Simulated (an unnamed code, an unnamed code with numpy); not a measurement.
```
Carriers in AgBr
1.0
     0.00000    3.01439    3.01439
     3.01439    0.00000    3.01439
     3.01439    3.01439    0.00000
Ag Br
1 1
Direct
  0.00000 0.00000 0.00000
  0.25000 0.25000 0.25000
# method: DFT LDA, scalar-relativistic, plane waves, norm-conserving pseudopotentials
# program: the unnamed code and the unnamed code with numpy post-processing
# settings of one run: cutoff 1170.09 eV, 8×8×8 k-mesh, fixed occupations, PAW set nc
# cost: 6 runs, 2.8 min in all on 4 threads of Intel Xeon at 2.50GHz (Skylake/Cascade Lake), shared host (the runs of this entry)
# notes: The valence top is 3-fold degenerate, so holes have several branches whose masses depend on direction. Spin–orbit coupling, left out here, would split a branch off, which lowers the hole density of states and the p-type Seebeck coefficient. Semilocal functionals usually give gaps that are too small, and light masses that are too light along with them. Spin–orbit coupling is left out, which can shift and split bands of the heavier elements.
# gap: 0.676 eV, direct
# valence-band maximum: Γ
# conduction-band minimum: Γ
# electron masses (mₑ): 0.137, 0.137, 0.137
# hole masses along [100], from the top branch down (mₑ): 0.896, 0.896, 0.168
# hole masses along [111], from the top branch down (mₑ): 1.75, 1.75, 0.142
# Seebeck coefficient at 300 K, p-type 1e19 cm⁻³ (x, y, z): 421, 421, 421 µV/K
```

[Launcher and loader lines and one remark on files are left out of these logs.]

[Logs are printed without paths, hosts, clocks, repeated set-up lines and the standing remarks that a program may print on its own settings, such as how far it seeks lower states.]

[Hosts, paths, dates, database ids (printed as entryN), source tags and the programs' standing remarks are cut or masked in the printed files.]
